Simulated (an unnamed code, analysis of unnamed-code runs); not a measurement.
# V_Br (0) in a 54-atom cell of LiBr (Fm-3m)

How does the lattice of LiBr (Fm-3m) respond to V_Br at charge 0, and which states lie at the filling edge? The model is a cell of 54 host atoms with 1 Br taken out.

Calculated with the unnamed code; plane-wave PAW DFT, PBE; relaxation and single points of a defect supercell.

## (1) The starting structure

The cell holds 53 atoms: 27 Li and 26 Br. Cell: a = 11.686 Å, b = 11.686 Å, c = 11.686 Å, α = 60.0°, β = 60.0°, γ = 60.0°. It derives from LiBr (space group Fm-3m). Nearest the centre at fractional (0.500, 0.500, 0.500): Li46 at 2.75 Å, Li50 at 2.75 Å, Li34 at 2.75 Å, Li28 at 2.75 Å, Li44 at 2.75 Å, Li32 at 2.75 Å, Br26 at 3.90 Å, Br24 at 3.90 Å.

Structure file:

```xyz
53
Lattice="0.0000 8.2633 8.2633 8.2633 0.0000 8.2633 8.2633 8.2633 0.0000" Properties=species:S:1:pos:R:3 pbc="T T T"
Li    0.0000    0.0000    0.0000
Br    2.7544    2.7544    2.7544
Li    2.7544    2.7544    0.0000
Br    5.5089    5.5089    2.7544
Li    5.5089    5.5089    0.0000
Br    8.2633    8.2633    2.7544
Li    2.7544    0.0000    2.7544
Br    5.5089    2.7544    5.5089
Li    5.5089    2.7544    2.7544
Br    8.2633    5.5089    5.5089
Li    8.2633    5.5089    2.7544
Br   11.0178    8.2633    5.5089
Li    5.5089    0.0000    5.5089
Br    8.2633    2.7544    8.2633
Li    8.2633    2.7544    5.5089
Br   11.0178    5.5089    8.2633
Li   11.0178    5.5089    5.5089
Br   13.7722    8.2633    8.2633
Li    0.0000    2.7544    2.7544
Br    2.7544    5.5089    5.5089
Li    2.7544    5.5089    2.7544
Br    5.5089    8.2633    5.5089
Li    5.5089    8.2633    2.7544
Br    8.2633   11.0178    5.5089
Li    2.7544    2.7544    5.5089
Br    5.5089    5.5089    8.2633
Li    5.5089    5.5089    5.5089
Li    8.2633    8.2633    5.5089
Br   11.0178   11.0178    8.2633
Li    5.5089    2.7544    8.2633
Br    8.2633    5.5089   11.0178
Li    8.2633    5.5089    8.2633
Br   11.0178    8.2633   11.0178
Li   11.0178    8.2633    8.2633
Br   13.7722   11.0178   11.0178
Li    0.0000    5.5089    5.5089
Br    2.7544    8.2633    8.2633
Li    2.7544    8.2633    5.5089
Br    5.5089   11.0178    8.2633
Li    5.5089   11.0178    5.5089
Br    8.2633   13.7722    8.2633
Li    2.7544    5.5089    8.2633
Br    5.5089    8.2633   11.0178
Li    5.5089    8.2633    8.2633
Br    8.2633   11.0178   11.0178
Li    8.2633   11.0178    8.2633
Br   11.0178   13.7722   11.0178
Li    5.5089    5.5089   11.0178
Br    8.2633    8.2633   13.7722
Li    8.2633    8.2633   11.0178
Br   11.0178   11.0178   13.7722
Li   11.0178   11.0178   11.0178
Br   13.7722   13.7722   13.7722
```

Known beforehand: the electronic dielectric constant, 3.56, and the static one, 12.63, from a response run on this crystal (DFPT, PBEsol) at that run's own cell.

The cell's shortest repeat is 11.7 Å.

The total moment is held at 1 μB.

## (2) Relaxing the atoms, PBE

Each atom starts 0.05 Å or so off its site in a random direction: a symmetric start keeps its symmetry, and would miss off-centre moves and Jahn–Teller distortions. Forces are taken at the zone centre alone. The electron count is odd, so at least one spin is unpaired; this run locks the moment at 1 μB.

Input file q0_M1.relax_smeared/input.yaml:

```yaml
crystal:
  lattice:
    - [0.0, 2.75444022, 2.75444022]
    - [2.75444022, 0.0, 2.75444022]
    - [2.75444022, 2.75444022, 0.0]
  atoms:
    - { symbol: Li, position: [0.0, 0.0, 0.0] }
    - { symbol: Br, position: [0.5, 0.5, 0.5] }
  supercell: [3, 3, 3]
  defects: [{ vacancy: 27 }]
basis:
  ecutwfc: 280
  xc_grid: 2
hamiltonian:
  xc: pbe
kpoints:
  mp_grid: { grid: [1, 1, 1] }
magnetization:
  spin_polarized: true
  initial_magnetization: 1
  spin_locking: { lock_magnetization: hard }
scf:
  occupations: { method: fermi_dirac, width: 0.01 }
  max_iter: 80
output:
  forces: true
  charged_corrections: { epsilon: 3.56, static_epsilon: 12.63 }
relax:
  f_tol: 0.01
  max_steps: 80
  random_displacement: { amplitude: 0.05, seed: 7 }
checkpoint:
  write: "../q0_M1.relax_smeared.run"
  compress: false
  write_wavefunctions: true
  write_every: 100000
```

On the command line:

```
$ dft run input.yaml --threads 4 --pin off --max-ram 7536MiB --backend cpu --events-out ev --progress --plain --runs-dir out
```

Numbers of over 12 decimals in the logs are rounded to 6 here.

Log:

```text
[... repeated set-up lines and file paths are left out, and long positions are rounded to six places ...]
Warning: basis.ecutwfc = 280 eV is below the records' recommended 420 eV, and the density's cutoff is lower with it unless basis.ecutrho_ratio is high enough to keep the records' density cutoff: compare with a run at a higher cutoff
Engine: dft, x86_64-unknown-linux-gnu
Pseudopotentials: kind: paw
Pseudopotential: Li, paw, valence charge 3, recommended cutoff 420 eV (normal), Li.paw
Pseudopotential: Br, paw, valence charge 7, recommended cutoff 420 eV (normal), Br.paw
Functional definition: PBE
  parameter kappa = 0.804
  parameter beta = 0.066725
  exchange = pbe_x(kappa = kappa, mu = beta*pi^2/3)
  correlation = pbe_c(beta = beta)
Crystal: 53 atoms, lattice volume = 1128.480 Å³
Basis set: ecut = 280 eV, 12039 PW (Γ), exchange–correlation on 128×128×128 points (8 copies of the dense FFT grid, shifted against one another)
Bands: 185, of which v1, the nominal top of the filled ones, is band 132 counted from 1 (131 counted from 0)
Symmetry: 1 space group operations
k-points: 1
Non-local potential: Li, projectors of the file, l = 0: 3, l = 1: 2, l = 2: 1
Non-local potential: Br, projectors of the file, l = 0: 2, l = 1: 2, l = 2: 2
PAW form: soft (Blöchl's): semilocal exchange-correlation on the pseudo side does not see the compensation charge
PAW one-centre angular grid: Li, 110 points (default); XC on 64 Gauss nodes
PAW one-centre angular grid: Br, 110 points (default); XC on 64 Gauss nodes
Initial density: superposition of atomic densities (chi_scale 0.1, normalization cell, long waves kept (reshape's long-wave potential 0.15 eV rms))
Starting moments: Σ|m| = 1 μB on 53 of 53 sites
Initial wavefunctions: pseudopotential atomic-orbital guess
Functional: x = pbe(κ = 0.804, μ = 0.219515), c = pbe(β = 0.066725)
iter 1 solved again at ethr=1.83e-3 eV; its pass at ethr=3.10e-3 eV (dr2=4.81e0 eV) is discarded
SCF iter   1: F=—  HF=-77966.177886 eV  |F-HF|=—  |Δ(HF+E_count)|=         —  Δρ=1.25e-2 (↑1.03e-2 ↓1.25e-2)  dr2=4.81e0  dr2_m=4.05e-2  M=1.000 μB ∫|m|=1.007 μB  β_m=0.30  ethr=1.83e-3  ⟨swp⟩=14.0  Hψ=3973  notcnv=0
preconditioner: auto → Resta (q_TF=auto, 2.140 Å⁻¹)  ε∞=3.8  [insulator: Δε(μ)=1.760 eV  Ē_g=8.318 eV  σ=0.010 eV  W_gap=1.00  n_scr=168 (ndim 8)  ℏωp=13.9 eV  f_vac=0.000  D(μ)=0.00/eV (n_scr^D=0)  ε∞_Penn≈3.8]
spin=Collinear: Resta preconditioning applied to the charge; magnetization (m = ρ↑ − ρ↓) channel mixes plain (no charge-response kernel on spin).
SCF iter   2: F=—  HF=-77965.867650 eV  |F-HF|=—  |Δ(HF+E_count)|=   3.10e-1  Δρ=9.18e-3 (↑7.61e-3 ↓9.18e-3)  dr2=2.66e0  dr2_m=2.18e-2  M=1.000 μB ∫|m|=1.012 μB  β_m=0.65  ethr=1.83e-3  ⟨swp⟩=2.0  Hψ=433  notcnv=0  defer=62
SCF iter   3: F=—  HF=-77965.528212 eV  |F-HF|=—  |Δ(HF+E_count)|=   3.39e-1  Δρ=9.12e-4 (↑8.98e-4 ↓9.12e-4)  dr2=5.48e-2  dr2_m=6.20e-5  M=1.000 μB ∫|m|=1.040 μB  β_m=0.82  ethr=1.01e-3  ⟨swp⟩=2.5  Hψ=463  notcnv=0  defer=82
SCF iter   4: F=—  HF=-77965.562296 eV  |F-HF|=—  |Δ(HF+E_count)|=   3.41e-2  Δρ=1.74e-4 (↑1.63e-4 ↓1.74e-4)  dr2=1.82e-3  dr2_m=6.29e-6  M=1.000 μB ∫|m|=1.038 μB  β_m=0.91  ethr=2.08e-5  ⟨swp⟩=3.5  Hψ=606  notcnv=0  defer=90
SCF iter   5: F=—  HF=-77965.565929 eV  |F-HF|=—  |Δ(HF+E_count)|=   3.63e-3  Δρ=4.89e-5 (↑4.59e-5 ↓4.89e-5)  dr2=1.41e-4  dr2_m=3.86e-7  M=1.000 μB ∫|m|=1.038 μB  β_m=0.96  ethr=6.94e-7  ⟨swp⟩=2.5  Hψ=594  notcnv=0  defer=90
SCF iter   6: F=—  HF=-77965.565857 eV  |F-HF|=—  |Δ(HF+E_count)|=   7.22e-5  Δρ=8.63e-6 (↑8.63e-6 ↓8.17e-6)  dr2=5.84e-6  dr2_m=2.37e-8  M=1.000 μB ∫|m|=1.038 μB  β_m=0.98  ethr=5.36e-8  ⟨swp⟩=2.5  Hψ=548  notcnv=0  defer=90
SCF iter   7: F=-77965.565859 eV  HF=-77965.565860 eV  |F-HF|=4.20e-7  |Δ(HF+E_count)|=   2.81e-6  Δρ=2.39e-6 (↑2.39e-6 ↓2.28e-6)  dr2=4.87e-7  dr2_m=1.19e-9  M=1.000 μB ∫|m|=1.038 μB  ethr=9.51e-10  ⟨swp⟩=4.0  Hψ=922  notcnv=0
SCF 1 converged in 7 iterations: F = -77965.565859 eV  dr2 = 4.87e-7
  greatest PAW one-centre occupation: 0.999 electrons in one spin orbital (limit 2), on the Li atom at site 2 (counted from 0), in its partial waves of l = 0
relax step   1: F+E_penalty+E_count = -77965.56585936 eV  Δ(F+E_penalty+E_count) = +0.000e0 eV  max|allowed force component| = 1.741e-1 eV/Å  Δτ_max = 0.0000 Å  (7 SCF iters, dr2 threshold 2.50e-6 eV, accepted)
[... the SCF cycles and remarks between the steps are left out from here to the last step ...]
relax step   2: F+E_penalty+E_count = -77965.32549896 eV  Δ(F+E_penalty+E_count) = +2.404e-1 eV  max|allowed force component| = 3.903e-1 eV/Å  Δτ_max = 0.1941 Å  (6 SCF iters, dr2 threshold 1.89e-6 eV, rejected (line search))
SCF iter   1: F=—  HF=-77965.638657 eV  |F-HF|=—  |Δ(HF+E_count)|=         —  Δρ=2.67e-3 (↑2.19e-3 ↓2.67e-3)  dr2=1.61e-1  dr2_m=9.40e-4  M=1.000 μB ∫|m|=1.061 μB  β_m=0.30  ethr=4.62e-4  ⟨swp⟩=7.0  Hψ=1153  notcnv=0  defer=65
SCF iter   2: F=—  HF=-77965.656319 eV  |F-HF|=—  |Δ(HF+E_count)|=   1.77e-2  Δρ=1.94e-3 (↑1.59e-3 ↓1.94e-3)  dr2=8.22e-2  dr2_m=5.15e-4  M=1.000 μB ∫|m|=1.049 μB  β_m=0.65  ethr=6.12e-5  ⟨swp⟩=2.0  Hψ=523  notcnv=0  defer=90
SCF iter   3: F=—  HF=-77965.683051 eV  |F-HF|=—  |Δ(HF+E_count)|=   2.67e-2  Δρ=1.39e-4 (↑1.33e-4 ↓1.39e-4)  dr2=8.67e-4  dr2_m=8.02e-6  M=1.000 μB ∫|m|=1.041 μB  β_m=0.75  ethr=3.12e-5  ⟨swp⟩=2.0  Hψ=454  notcnv=0  defer=90
SCF iter   4: F=—  HF=-77965.683215 eV  |F-HF|=—  |Δ(HF+E_count)|=   1.64e-4  Δρ=3.48e-5 (↑3.28e-5 ↓3.48e-5)  dr2=5.94e-5  dr2_m=4.64e-7  M=1.000 μB ∫|m|=1.041 μB  β_m=0.86  ethr=3.30e-7  ⟨swp⟩=2.0  Hψ=439  notcnv=0  defer=90
SCF iter   5: F=—  HF=-77965.684042 eV  |F-HF|=—  |Δ(HF+E_count)|=   8.27e-4  Δρ=9.02e-6 (↑8.46e-6 ↓9.02e-6)  dr2=4.12e-6  dr2_m=1.58e-8  M=1.000 μB ∫|m|=1.041 μB  β_m=0.93  ethr=2.26e-8  ⟨swp⟩=2.0  Hψ=439  notcnv=0  defer=90
SCF iter   6: F=—  HF=-77965.684044 eV  |F-HF|=—  |Δ(HF+E_count)|=   2.29e-6  Δρ=1.66e-6 (↑1.49e-6 ↓1.66e-6)  dr2=1.79e-7  dr2_m=8.56e-10  M=1.000 μB ∫|m|=1.041 μB  β_m=0.97  ethr=1.56e-9  ⟨swp⟩=2.0  Hψ=438  notcnv=0  defer=90
SCF iter   7: F=-77965.684044 eV  HF=-77965.684044 eV  |F-HF|=1.34e-9  |Δ(HF+E_count)|=   3.01e-8  Δρ=3.77e-7 (↑3.77e-7 ↓3.71e-7)  dr2=1.03e-8  dr2_m=1.48e-10  M=1.000 μB ∫|m|=1.041 μB  ethr=3.80e-11  ⟨swp⟩=4.0  Hψ=860  notcnv=0
SCF 3 converged in 7 iterations: F = -77965.684044 eV  dr2 = 1.03e-8
relax step   3: F+E_penalty+E_count = -77965.68404407 eV  Δ(F+E_penalty+E_count) = -1.182e-1 eV  max|allowed force component| = 7.141e-3 eV/Å  Δτ_max = 0.0752 Å  (7 SCF iters, accepted)
NSCF: frozen V_eff on 1 k-points
the band table was solved once a step of the walk had ended and its energy, with any forces and stress, was formed, with the checks that follow a solve (2074 applications of the Hamiltonian). They found nothing against the state; [...]
SCF converged after 7 iterations
Stability checked in part: among states of this total moment the steps that led to this state did not find it unstable. No probe was made; neither looks for a lower state of another moment (fixed_total_moment; see scf.lower_state_search)
Magnetization: 1.0000 μB (132.0000 up, 131.0000 down)
Absolute magnetization: 1.0427 μB (∫|ρ↑−ρ↓|, with the PAW one-centre terms)
Spin contamination: 0.0010 ħ² per cell (⟨S²⟩ above its minimum at these occupations)
Per-site moments (μB) at R_I (Å): [(1.3632687187799729e-5, 1.133519), (0.000327921, 1.134306), (0.00254008, 1.133168), [... 50 left out ...]
Free energy (F): -77965.684044 eV
Harris-Foulkes:  -77965.684044 eV  (|F-HF|=1.34e-9)
Internal energy: -77965.684044 eV  (E = F + TS)
E sigma→0 (E₀):  -77965.684044 eV
Fermi energy:    5.600389 (↑ 6.053207, ↓ 3.903884) eV
--- Per-component energies (eV) ---
  E_band       = -2797.754900
  E_kinetic    = 4069.168574
  E_local      = -8629.334126  (includes V_loc(G=0)·N_el)
  E_nonlocal   = 936.303719
  E_hartree    = 2283.443352
  E_xc         = -7184.710534
  E_vxc        = -3089.646729  (∫ρ·V_xc dr)
  E_paw        = -58982.218381  (= ΣΔE_a)
  E_vpaw       = -651.158865  (= ΣTr[D̂ρ^β])
  E_aug_tail   = 0.025045  (compensation charges beyond the density's cutoff)
  E_ewald      = -10458.361693
  E_smearing   = -0.000000  (= −TS)
  E_closure    = 0.000000  (closes the sum)
  Σ components = -77965.684044   (vs F -77965.684044, Δ=0.00e0)
--- Forces (eV/Å), atoms counted from 1 ---
  atom   1  Li     0.00084149     0.00407208     0.00281857
  atom   2  Br    -0.00004299    -0.00090783     0.00235530
  [... 9 atoms left out ...]
  atom  12  Br     0.00281450     0.00190114     0.00222335
  [... 3 atoms left out ...]
  atom  16  Br     0.00132074    -0.00165440     0.00223226
  [... 11 atoms left out ...]
  atom  28  Li    -0.00222316     0.00224799    -0.00101538
  atom  29  Br    -0.00057874     0.00068085    -0.00026750
  [... 1 atom left out ...]
  atom  31  Br     0.00295057     0.00166905     0.00283116
  atom  32  Li    -0.00280176     0.00141395    -0.00110222
  [... 1 atom left out ...]
  atom  34  Li     0.00033594     0.00159743     0.00339803
  [... 9 atoms left out ...]
  atom  44  Li     0.00253872     0.00195180     0.00310522
  [... 1 atom left out ...]
  atom  46  Li    -0.00388846     0.00109753     0.00122480
  [... 3 atoms left out ...]
  atom  50  Li    -0.00007679    -0.00115773     0.00248812
  [... 3 atoms left out ...]
  max |Σ_I F_I| component: 2.33e-5 eV/Å
--- Band table (eV) ---
  k-point 0 ↑: bands = ["-42.6875", "-42.6873", "-42.6863", "-42.6859", [... 177 left out ...] "10.4604", "10.5952", "10.5967", "11.0826"]
  k-point 0 ↓: bands = ["-42.6853", "-42.6851", "-42.6842", "-42.6839", [... 177 left out ...] "10.6059", "10.6447", "10.6462", "11.0889"]
--- Relaxed structure (3 steps of the walk, 2 accepted, 0 SCFs on fresh bases) ---
  F+E_penalty+E_count = -77965.68404407 eV   max|allowed force component| = 7.141e-3 eV/Å
  atoms:
    - { symbol: Li, position: [-0.001045, 0.000356, -0.000318] }
    - { symbol: Br, position: [0.165854, 0.166983, 0.166975] }
    [... 9 atoms left out ...]
    - { symbol: Br, position: [0.168042, 0.500199, 0.831258] }
    [... 3 atoms left out ...]
    - { symbol: Br, position: [0.168131, 0.831309, 0.500215] }
    [... 11 atoms left out ...]
    - { symbol: Li, position: [0.332113, 0.333747, 0.666882] }
    - { symbol: Br, position: [0.499149, 0.500507, 0.831471] }
    [... 1 atom left out ...]
    - { symbol: Br, position: [0.499366, 0.831392, 0.168944] }
    - { symbol: Li, position: [0.332064, 0.667836, 0.332814] }
    [... 1 atom left out ...]
    - { symbol: Li, position: [0.332234, 0.667363, 0.667117] }
    [... 9 atoms left out ...]
    - { symbol: Li, position: [0.666619, 0.332827, 0.332607] }
    [... 1 atom left out ...]
    - { symbol: Li, position: [0.665557, 0.333760, 0.667260] }
    [... 3 atoms left out ...]
    - { symbol: Li, position: [0.666112, 0.667012, 0.333534] }
    [... 3 atoms left out ...]
```

Elapsed: 12 s, on 4 threads of Intel Xeon Platinum 8375C at 2.90GHz (Ice Lake), shared host; peak memory 1.2 GiB; 45 s of CPU time.

Step by step:

```csv
step,energy less that of the first step (eV),largest force component (eV/Å)
1,0.0000,0.1741
2,0.2404,0.3903
3,-0.1182,0.0071
```

Relaxation step 2 was tried and not accepted.

The atoms that moved most (Å, from the sites as typed, ahead of the random displacement, the mean shift of all atoms taken out):

| atom | dx | dy | dz | length |
| --- | --- | --- | --- | --- |
| Br16 | -0.019 | 0.019 | -0.002 | 0.028 |
| Br45 | 0.000 | -0.018 | -0.021 | 0.027 |
| Br31 | -0.002 | 0.019 | -0.019 | 0.027 |
| Br26 | 0.018 | 0.020 | -0.002 | 0.027 |
| Br12 | -0.020 | 0.000 | 0.015 | 0.025 |
| Br43 | 0.016 | 0.001 | -0.019 | 0.025 |
| Br39 | 0.016 | -0.018 | -0.003 | 0.024 |
| Br29 | -0.016 | -0.017 | -0.001 | 0.023 |

The largest force component ends at 0.0071 eV/Å, within the tolerance of 0.01 eV/Å. The energy fell by 0.12 eV, counted from the randomly displaced start.

The atoms nearest to the centre after the run:

| atom | distance (Å) |
| --- | --- |
| Li46 | 2.750 |
| Li50 | 2.753 |
| Li28 | 2.761 |
| Li34 | 2.764 |
| Li44 | 2.765 |
| Li32 | 2.769 |
| Br45 | 3.863 |
| Br39 | 3.864 |
| Br43 | 3.866 |
| Br26 | 3.869 |
| Br31 | 3.871 |
| Br22 | 3.871 |
| Br24 | 3.871 |
| Br29 | 3.872 |
| Br33 | 3.875 |
| Br16 | 3.875 |

(Part 1 of 2 ends here.)

[Logs are printed without paths, hosts, clocks, repeated set-up lines and the standing remarks that a program may print on its own settings, such as how far it seeks lower states.]

[Hosts, paths, dates, database ids (printed as entryN), source tags and the programs' standing remarks are cut or masked in the printed files.]

[A defect's name tells the site on which it was built; relaxed atoms can leave that site.]

[For some hosts the program warned that the k-mesh of the response run may be too coarse for force constants and the static dielectric constant; such warnings are not shown here.]
